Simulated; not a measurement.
**Germanium under biaxial strain, [111] free**

How do the gap, the valleys and the masses of Germanium change in a film strained to its substrate, grown along [111]? The cell was relaxed beforehand at this level; its volume lies 0.7 % over that of the starting entry.

Program: an electronic-structure code. Level of theory: DFT r2SCAN, spin-orbit coupling, plane waves, PAW; PAW set soft_1. Results are calculated unless marked as measured.

### 1. Starting point

It takes space group Fd-3m (No. 227, cubic). The conventional cell has a = 5.671 Å, b = 5.671 Å, c = 5.671 Å, α = 90.00°, β = 90.00°, γ = 90.00°. Nearest to Ge lie 4 Ge at 2.46 Å.

Structure file:

```cif
data_structure
_symmetry_space_group_name_H-M 'P 1'
_symmetry_Int_Tables_number 1
_cell_length_a 4.0102
_cell_length_b 4.0102
_cell_length_c 4.0102
_cell_angle_alpha 60.000
_cell_angle_beta 60.000
_cell_angle_gamma 60.000
_cell_volume 45.60
loop_
_atom_site_label
_atom_site_type_symbol
_atom_site_fract_x
_atom_site_fract_y
_atom_site_fract_z
_atom_site_occupancy
Ge1 Ge 0.50000 0.50000 0.50000 1
Ge2 Ge 0.75000 0.75000 0.75000 1
```

### 2. Tight relaxation

The runs that follow take small differences, which need a base closer to rest than an ordinary relaxation gives.

Contents of input.yaml:

```yaml
crystal:
  lattice:
    - [0.0, 2.8356555606, 2.8356555606]
    - [2.8356555606, 0.0, 2.8356555606]
    - [2.8356555606, 2.8356555606, 0.0]
  atoms:
    - { symbol: Ge, position: [0.5, 0.5, 0.5] }
    - { symbol: Ge, position: [0.75, 0.75, 0.75] }
kpoints:
  mp_grid: { grid: [8, 8, 8] }
hamiltonian:
  xc: r2scan
  pseudopotentials: { kind: paw_fr, paw: { folder: soft_1 } }
scf:
  occupations: { method: fixed }
output:
  forces: true
  stress: true
  eigenvalues: true
magnetization:
  noncollinear: true
  spin_orbit: true
relax:
  adjacent_minimum: "off"
  f_tol: 0.001
  max_steps: 60
  cell: { stress_tol: 0.01 }
```

Command:

```
$ dft run input.yaml --threads 4 --pin off --max-ram 9216MiB --backend cpu --events-out ev --progress --plain --runs-dir out
```

Numbers of over 12 decimals in the logs are rounded to 6 here.

What it wrote:

```text
Engine: dft, x86_64-unknown-linux-gnu
Pseudopotentials: kind: paw_fr
Pseudopotential: Ge, paw, valence charge 14, recommended cutoff 500 eV (meta_gga), soft_1/Ge.paw
Functional definition: r2SCAN
  parameter k0 = 0.174
  parameter k1 = 0.065
  parameter a1 = 4.9479
  exchange = r2scan_x(k0 = k0, k1 = k1, a1 = a1)
  correlation = r2scan_c
[...]
F+E_penalty+E_count = -8600.35676706 eV   max|allowed force component| = 1.156e-18 eV/Å   (the final SCF, on the basis selected at the relaxed cell)
  cell:  # Å, volume = 45.6027 Å³
    - [0.0, 2.8356555606, 2.8356555606]
    - [2.8356555606, 0.0, 2.8356555606]
    - [2.8356555606, 2.8356555606, 0.0]
  atoms:
    - { symbol: Ge, position: [0.5, 0.5, 0.5] }
    - { symbol: Ge, position: [0.75, 0.75, 0.75] }
[key lines of the parts left out:]
SCF converged after 6 iterations
Magnetization: |M| = 0.0000 μB,  M = (+0.0000, +0.0000, +0.0000) μB
Free energy (F): -8600.356767 eV
Fermi energy:    8.346017 eV
P = ⅓ Tr σ = 0.0019 GPa (0.019 kbar)
```

The job ended after 12 s (4 threads of Intel Xeon at 2.70GHz, shared host; peak memory 0.69 GiB; 40 s of CPU time).

Little changed from the start: no atom moved by 0.005 Å and no cell edge by 0.1 %.

Numbers from this step:

```
free energy                         : -8600.3568 eV
pressure                            : 0.001873 GPa
energy per atom                     : -4300.1784 eV
volume per atom                     : 22.80 Å³/atom
VBM k                               : 0, 0, 0
CBM k                               : 0, 0, 0
gap on the ground-state mesh        : 0.2814 eV
direct gap on the ground-state mesh : 0.2814 eV
```

### 3. Cell, strain +0 %

A self-consistent run at this geometry gives its density, potential and energy.

The unstrained member of the series.

input.yaml, as its differences from that of step 2:

```diff
@@ -14,3 +14,3 @@
 scf:
-  occupations: { method: fixed }
+  occupations: { method: gaussian, width: 0.02 }
 output:
@@ -22,6 +22 @@
   spin_orbit: true
-relax:
-  adjacent_minimum: "off"
-  f_tol: 0.001
-  max_steps: 60
-  cell: { stress_tol: 0.01 }
```

What it wrote:

```text
[...]
Crystal: 2 atoms, lattice volume = 45.603 Å³
Basis set: ecut = 500 eV, 1139 PW (Γ), exchange–correlation on 120×120×120 points (64 copies of the dense FFT grid, shifted against one another)
Bands: 36, of which v1, the nominal top of the filled ones, is band 28 counted from 1 (27 counted from 0)
[...]
k-point 0: bands = [... 24 lower, 8.3460, 8.3460, 8.3460, 8.3460, 8.6273, 8.6273, 10.8360, 10.8360, ... 4 higher]
  k-point 1: bands = [... 24 lower, 7.8090, 7.8090, 7.9951, 7.9951, 9.5470, 9.5470, 11.3729, 11.3729, ... 4 higher]
  k-point 2: bands = [... 24 lower, 7.2375, 7.2375, 7.4202, 7.4202, 9.1835, 9.1835, 12.0461, 12.0461, ... 4 higher]
  k-point 28: bands = [... 24 lower, 4.1961, 4.1961, 4.2702, 4.2702, 12.8524, 12.8524, 12.9853, 12.9853, ... 4 higher]
[key lines of the parts left out:]
SCF converged after 6 iterations
Magnetization: |M| = 0.0000 μB,  M = (+0.0000, +0.0000, +0.0000) μB
Free energy (F): -8600.356767 eV
Fermi energy:    8.487133 eV
P = ⅓ Tr σ = 0.0018 GPa (0.018 kbar)
```

Run time: 4.3 s. Hardware: 4 threads; peak memory 0.65 GiB.

The pressure is 0.00 GPa.

The run ends at a pressure of 0.00 GPa.

### 4. Band edges, strain +0 %

Central differences along 13 directions give the curvature at each extremum. Two step lengths are used, which the caption names.

input.yaml, the sections that differ from step 3:

```yaml
scf:
  occupations: { method: gaussian, width: 0.01 }
  n_extra_bands: 16
output:
  eigenvalues: true
  eigenstates:
    kpoints:
      - [0.0, 0.0, 0.0]
      - [0.0, 0.003610469, 0.003610469]
      - [0.003610469, 0.0, 0.003610469]
      - [0.003610469, 0.003610469, 0.0]
      - [0.002552987, 0.002552987, 0.005105974]
      - [-0.002552987, 0.002552987, 0.0]
      - [0.002552987, 0.005105974, 0.002552987]
      - [-0.002552987, 0.0, 0.002552987]
      [... 204 more points cut here ...]
checkpoint:
  read: start.run
  write: ck
  compress: false
  write_wavefunctions: false
  write_every: 100000
# crystal, kpoints, hamiltonian, magnetization: as in step 3
```

What it wrote:

```text
[...]
Crystal: 2 atoms, lattice volume = 45.603 Å³
Basis set: ecut = 500 eV, 1139 PW (Γ), exchange–correlation on 120×120×120 points (64 copies of the dense FFT grid, shifted against one another)
Bands: 44, of which v1, the nominal top of the filled ones, is band 28 counted from 1 (27 counted from 0)
Symmetry: 48 space group operations + 48 with time reversal
[...]
k-point 0: bands = [... 24 lower, 8.3460, 8.3460, 8.3460, 8.3460, 8.6274, 8.6274, 10.8360, 10.8360, ... 12 higher]
  k-point 1: bands = [... 24 lower, 7.8090, 7.8090, 7.9951, 7.9951, 9.5471, 9.5471, 11.3729, 11.3729, ... 12 higher]
  k-point 2: bands = [... 24 lower, 7.2375, 7.2375, 7.4202, 7.4202, 9.1835, 9.1835, 12.0461, 12.0461, ... 12 higher]
  k-point 28: bands = [... 24 lower, 4.1961, 4.1961, 4.2702, 4.2702, 12.8525, 12.8525, 12.9854, 12.9854, ... 12 higher]
[key lines of the parts left out:]
SCF converged after 2 iterations
Magnetization: |M| = 0.0000 μB,  M = (+0.0000, +0.0000, +0.0000) μB
Free energy (F): -8600.356767 eV
Fermi energy:    8.486799 eV
```

Elapsed: 25 s, on 4 threads; peak memory 0.88 GiB; 96 s of CPU time.

Principal masses from central differences at 0.008 and 0.03 1/Å; none where several bands meet, where no mass tensor could be fitted or where the gap at the point is too small for a parabola. Band extrema:

```
      band  point  k1      k2      k3  valleys in the zone  degeneracy  E - E_VBM (eV)  direct gap there (eV)  m1 (m_e)  m2 (m_e)  m3 (m_e)  DOS mass of one valley (m_e)  conductivity mass (m_e)  non-parabolicity (1/eV)
conduction      Γ   0       0       0                    1           2          0.2814                 0.2814    0.0162    0.0162    0.0162                        0.0162                   0.0162                        3
conduction      L   0       0    -0.5                    4           2          0.3479                  1.824    0.0793    0.0793      1.66                         0.218                    0.116                      0.5
conduction    Γ-X   0  0.4017  0.4017                    6           2          0.6955                  3.809     0.185     0.185     0.907                         0.315                    0.252                        -
   valence      Γ   0       0       0                    1           4               0                 0.2814         -         -         -                             -                        -                        -
```

The gap is 0.281 eV.

### 5. Cell, strain -0.5 %

The strain in the plane is imposed. The free axis is adjusted in a few runs until its stress vanishes, with the ions relaxed where symmetry leaves them free; the last run is shown.

The cell differs from the one that the last finished run ended in (α 60.0 → 59.7°, β 60.0 → 59.7°, γ 60.0 → 59.7°; other edges change by under 0.2 %).

input.yaml, the sections that differ from step 4:

```yaml
crystal:
  lattice:
    - [0.0126956037, 2.8341728865, 2.8341728865]
    - [2.8341728865, 0.0126956037, 2.8341728865]
    - [2.8341728865, 2.8341728865, 0.0126956037]
  atoms:
    - { symbol: Ge, position: [0.5, 0.5, 0.5] }
    - { symbol: Ge, position: [0.75, 0.75, 0.75] }
scf:
  occupations: { method: gaussian, width: 0.02 }
output:
  forces: true
  stress: true
  eigenvalues: true
relax:
  adjacent_minimum: "off"
  f_tol: 0.001
  max_steps: 60
# kpoints, hamiltonian, magnetization: as in step 4
# checkpoint: removed
```

What it wrote:

```text
[...]
k-point 64: bands = [... 24 lower, 6.8219, 6.8219, 7.0049, 7.0049, 8.9073, 8.9073, 12.3516, 12.3516, ... 4 higher]
--- Relaxed structure (3 steps of the walk, 3 accepted, 0 SCFs on fresh bases) ---
  F+E_penalty+E_count = -8600.35546374 eV   max|allowed force component| = 8.806e-4 eV/Å
  atoms:
    - { symbol: Ge, position: [0.500278, 0.500278, 0.500278] }
    - { symbol: Ge, position: [0.749722, 0.749722, 0.749722] }
[key lines of the parts left out:]
SCF converged after 2 iterations
Magnetization: |M| = 0.0000 μB,  M = (+0.0000, +0.0000, +0.0000) μB
Free energy (F): -8600.355464 eV
Fermi energy:    8.641374 eV
P = ⅓ Tr σ = 0.6143 GPa (6.143 kbar)
```

The job ended after 31 s (4 threads; peak memory 0.76 GiB; 1.9 min of CPU time).

Hardly anything moved in the relaxation; the energy changed by under 0.2 meV an atom.

With a free strain of +0.17 %, built into this cell, the stress on the free axis is gone.

### 6. Band edges, strain -0.5 %

Contents of input.yaml:

```yaml
crystal:
  lattice:
    - [0.0126956037, 2.8341728865, 2.8341728865]
    - [2.8341728865, 0.0126956037, 2.8341728865]
    - [2.8341728865, 2.8341728865, 0.0126956037]
  atoms:
    - { symbol: Ge, position: [0.5002781976, 0.5002781976, 0.5002781976] }
    - { symbol: Ge, position: [0.7497218024, 0.7497218024, 0.7497218024] }
kpoints:
  mp_grid: { grid: [8, 8, 8] }
hamiltonian:
  xc: r2scan
  pseudopotentials: { kind: paw_fr, paw: { folder: soft_1 } }
scf:
  occupations: { method: gaussian, width: 0.01 }
  n_extra_bands: 16
output:
  eigenvalues: true
  eigenstates:
    kpoints:
      - [0.0, 0.0, 0.0]
      - [1.6165e-05, 0.003608581, 0.003608581]
      - [0.003608581, 1.6165e-05, 0.003608581]
      - [0.003608581, 0.003608581, 1.6165e-05]
      - [0.002563082, 0.002563082, 0.005103304]
      - [-0.002540222, 0.002540222, 0.0]
      - [0.002563082, 0.005103304, 0.002563082]
      - [-0.002540222, 0.0, 0.002540222]
      [... 257 more points cut here ...]
magnetization:
  noncollinear: true
  spin_orbit: true
checkpoint:
  read: start.run
  write: ck
  compress: false
  write_wavefunctions: false
  write_every: 100000
```

What it wrote:

```text
[...]
Crystal: 2 atoms, lattice volume = 45.225 Å³
Basis set: ecut = 500 eV, 1145 PW (Γ), exchange–correlation on 120×120×120 points (64 copies of the dense FFT grid, shifted against one another)
Bands: 44, of which v1, the nominal top of the filled ones, is band 28 counted from 1 (27 counted from 0)
Symmetry: 12 space group operations + 12 with time reversal
[...]
k-point 0: bands = [... 24 lower, 8.4398, 8.4398, 8.4769, 8.4769, 8.8157, 8.8157, 10.9461, 10.9461, ... 12 higher]
  k-point 1: bands = [... 24 lower, 7.9041, 7.9041, 8.0964, 8.0964, 9.6809, 9.6809, 11.4810, 11.4810, ... 12 higher]
  k-point 2: bands = [... 24 lower, 7.3260, 7.3260, 7.5130, 7.5130, 9.3031, 9.3031, 12.1595, 12.1595, ... 12 higher]
  k-point 64: bands = [... 24 lower, 6.8219, 6.8219, 7.0049, 7.0049, 8.9073, 8.9073, 12.3516, 12.3516, ... 12 higher]
[key lines of the parts left out:]
SCF converged after 2 iterations
Magnetization: |M| = 0.0000 μB,  M = (+0.0000, +0.0000, +0.0000) μB
Free energy (F): -8600.355464 eV
Fermi energy:    8.641868 eV
```

Elapsed: 34 s, on 4 threads; peak memory 0.97 GiB; 2.2 min of CPU time.

Principal masses from central differences at 0.008 and 0.03 1/Å; none where several bands meet, where no mass tensor could be fitted or where the gap at the point is too small for a parabola; none for the valence maximum, since another band lies close below it and the curvature changes within a few kT or between the two step lengths. Band extrema:

```
      band  point        k1     k2     k3  valleys in the zone  degeneracy  E - E_VBM (eV)  direct gap there (eV)  m1 (m_e)  m2 (m_e)  m3 (m_e)  DOS mass of one valley (m_e)  conductivity mass (m_e)  non-parabolicity (1/eV)
conduction      Γ         0      0      0                    1           2          0.3389                 0.3389    0.0196    0.0196    0.0201                        0.0197                   0.0197                      2.5
conduction      L         0    0.5      0                    3           2          0.3304                  1.851    0.0793    0.0804      1.66                         0.219                    0.117                      0.5
conduction      L       0.5    0.5    0.5                    1           2          0.4304                  1.902    0.0809    0.0809      1.68                         0.222                    0.119                     0.49
conduction    Γ-X  -1.00e-4  0.403  0.403                    6           2          0.6631                   3.81     0.175     0.197     0.914                         0.316                    0.252                        -
   valence      Γ         0      0      0                    1           2               0                 0.3389         -         -         -                             -                        -                        -
```

The gap is 0.330 eV, +49 meV against the first member of the series.

### 7. Cell, strain +0.5 %

The cell differs from the one that the last finished run ended in (α 59.7 → 60.3°, β 59.7 → 60.3°, γ 59.7 → 60.3°; other edges change by under 0.2 %).

input.yaml, the sections that differ from step 6:

```yaml
crystal:
  lattice:
    - [-0.0126956037, 2.8371382347, 2.8371382347]
    - [2.8371382347, -0.0126956037, 2.8371382347]
    - [2.8371382347, 2.8371382347, -0.0126956037]
  atoms:
    - { symbol: Ge, position: [0.5, 0.5, 0.5] }
    - { symbol: Ge, position: [0.75, 0.75, 0.75] }
scf:
  occupations: { method: gaussian, width: 0.02 }
output:
  forces: true
  stress: true
  eigenvalues: true
relax:
  adjacent_minimum: "off"
  f_tol: 0.001
  max_steps: 60
# kpoints, hamiltonian, magnetization: as in step 6
# checkpoint: removed
```

What it wrote:

```text
[...]
Crystal: 2 atoms, lattice volume = 45.981 Å³
Basis set: ecut = 500 eV, 1193 PW (Γ), exchange–correlation on 120×120×120 points (64 copies of the dense FFT grid, shifted against one another)
Bands: 36, of which v1, the nominal top of the filled ones, is band 28 counted from 1 (27 counted from 0)
[...]
k-point 64: bands = [... 24 lower, 6.5584, 6.5584, 6.7385, 6.7385, 8.4853, 8.4853, 12.0655, 12.0655, ... 4 higher]
--- Relaxed structure (4 steps of the walk, 4 accepted, 0 SCFs on fresh bases) ---
  F+E_penalty+E_count = -8600.35550714 eV   max|allowed force component| = 4.504e-6 eV/Å
  atoms:
    - { symbol: Ge, position: [0.499735, 0.499735, 0.499735] }
    - { symbol: Ge, position: [0.750265, 0.750265, 0.750265] }
[key lines of the parts left out:]
SCF converged after 2 iterations
Magnetization: |M| = 0.0000 μB,  M = (+0.0000, +0.0000, +0.0000) μB
Free energy (F): -8600.355507 eV
Fermi energy:    8.346488 eV
P = ⅓ Tr σ = -0.5801 GPa (-5.801 kbar)
```

Run time: 45 s. Hardware: 4 threads; peak memory 0.77 GiB.

Hardly anything moved in the relaxation; the energy changed by under 0.2 meV an atom.

With a free strain of -0.17 %, built into this cell, the stress on the free axis is gone.

### 8. Band edges, strain +0.5 %

Contents of input.yaml:

```yaml
crystal:
  lattice:
    - [-0.0126956037, 2.8371382347, 2.8371382347]
    - [2.8371382347, -0.0126956037, 2.8371382347]
    - [2.8371382347, 2.8371382347, -0.0126956037]
  atoms:
    - { symbol: Ge, position: [0.4997347291, 0.4997347291, 0.4997347291] }
    - { symbol: Ge, position: [0.7502652709, 0.7502652709, 0.7502652709] }
kpoints:
  mp_grid: { grid: [8, 8, 8] }
hamiltonian:
  xc: r2scan
  pseudopotentials: { kind: paw_fr, paw: { folder: soft_1 } }
scf:
  occupations: { method: gaussian, width: 0.01 }
  n_extra_bands: 16
output:
  eigenvalues: true
  eigenstates:
    kpoints:
      - [0.0, 0.0, 0.0]
      - [-1.6165e-05, 0.003612357, 0.003612357]
      - [0.003612357, -1.6165e-05, 0.003612357]
      - [0.003612357, 0.003612357, -1.6165e-05]
      - [0.002542892, 0.002542892, 0.005108644]
      - [-0.002565752, 0.002565752, 0.0]
      - [0.002542892, 0.005108644, 0.002542892]
      - [-0.002565752, 0.0, 0.002565752]
      [... 257 more points cut here ...]
magnetization:
  noncollinear: true
  spin_orbit: true
checkpoint:
  read: start.run
  write: ck
  compress: false
  write_wavefunctions: false
  write_every: 100000
```

What it wrote:

```text
[...]
Crystal: 2 atoms, lattice volume = 45.981 Å³
Basis set: ecut = 500 eV, 1193 PW (Γ), exchange–correlation on 120×120×120 points (64 copies of the dense FFT grid, shifted against one another)
Bands: 44, of which v1, the nominal top of the filled ones, is band 28 counted from 1 (27 counted from 0)
Symmetry: 12 space group operations + 12 with time reversal
[...]
k-point 0: bands = [... 24 lower, 8.2188, 8.2188, 8.2569, 8.2569, 8.4361, 8.4361, 10.7207, 10.7207, ... 12 higher]
  k-point 1: bands = [... 24 lower, 7.7098, 7.7098, 7.9002, 7.9002, 9.4108, 9.4108, 11.2561, 11.2561, ... 12 higher]
  k-point 2: bands = [... 24 lower, 7.1469, 7.1469, 7.3320, 7.3320, 9.0647, 9.0647, 11.9273, 11.9273, ... 12 higher]
  k-point 64: bands = [... 24 lower, 6.5584, 6.5584, 6.7385, 6.7385, 8.4853, 8.4853, 12.0655, 12.0655, ... 12 higher]
[key lines of the parts left out:]
SCF converged after 2 iterations
Magnetization: |M| = 0.0000 μB,  M = (+0.0000, +0.0000, +0.0000) μB
Free energy (F): -8600.355507 eV
Fermi energy:    8.346489 eV
```

The job ended after 37 s (4 threads; peak memory 0.99 GiB; 2.4 min of CPU time).

Principal masses from central differences at 0.008 and 0.03 1/Å; none where several bands meet, where no mass tensor could be fitted or where the gap at the point is too small for a parabola; none for the valence maximum, since another band lies close below it and the curvature changes within a few kT or between the two step lengths. Band extrema:

```
      band  point   k1      k2      k3  valleys in the zone  degeneracy  E - E_VBM (eV)  direct gap there (eV)  m1 (m_e)  m2 (m_e)  m3 (m_e)  DOS mass of one valley (m_e)  conductivity mass (m_e)  non-parabolicity (1/eV)
conduction      Γ    0       0       0                    1           2          0.1792                 0.1792    0.0117    0.0128    0.0128                        0.0124                   0.0124                      3.9
conduction      L    0     0.5       0                    3           2          0.3246                  1.794    0.0782    0.0792      1.66                         0.217                    0.115                     0.51
conduction      L  0.5     0.5     0.5                    1           2          0.2285                  1.747    0.0776    0.0776      1.64                         0.215                    0.114                     0.52
conduction    Γ-X    0  0.4027  0.4027                    6           2          0.6847                  3.773     0.176     0.198     0.915                         0.317                    0.254                        -
   valence      Γ    0       0       0                    1           2               0                 0.1792         -         -         -                             -                        -                        -
```

The gap is 0.179 eV, -102 meV against the first member of the series.

[end of part 1 of 3]

[Launcher and loader lines and one remark on files are left out of these logs.]

[Logs are printed without paths, hosts, clocks, repeated set-up lines and the standing remarks that a program may print on its own settings, such as how far it seeks lower states.]

[Hosts, paths, dates, database ids (printed as entryN), source tags and the programs' standing remarks are cut or masked in the printed files.]
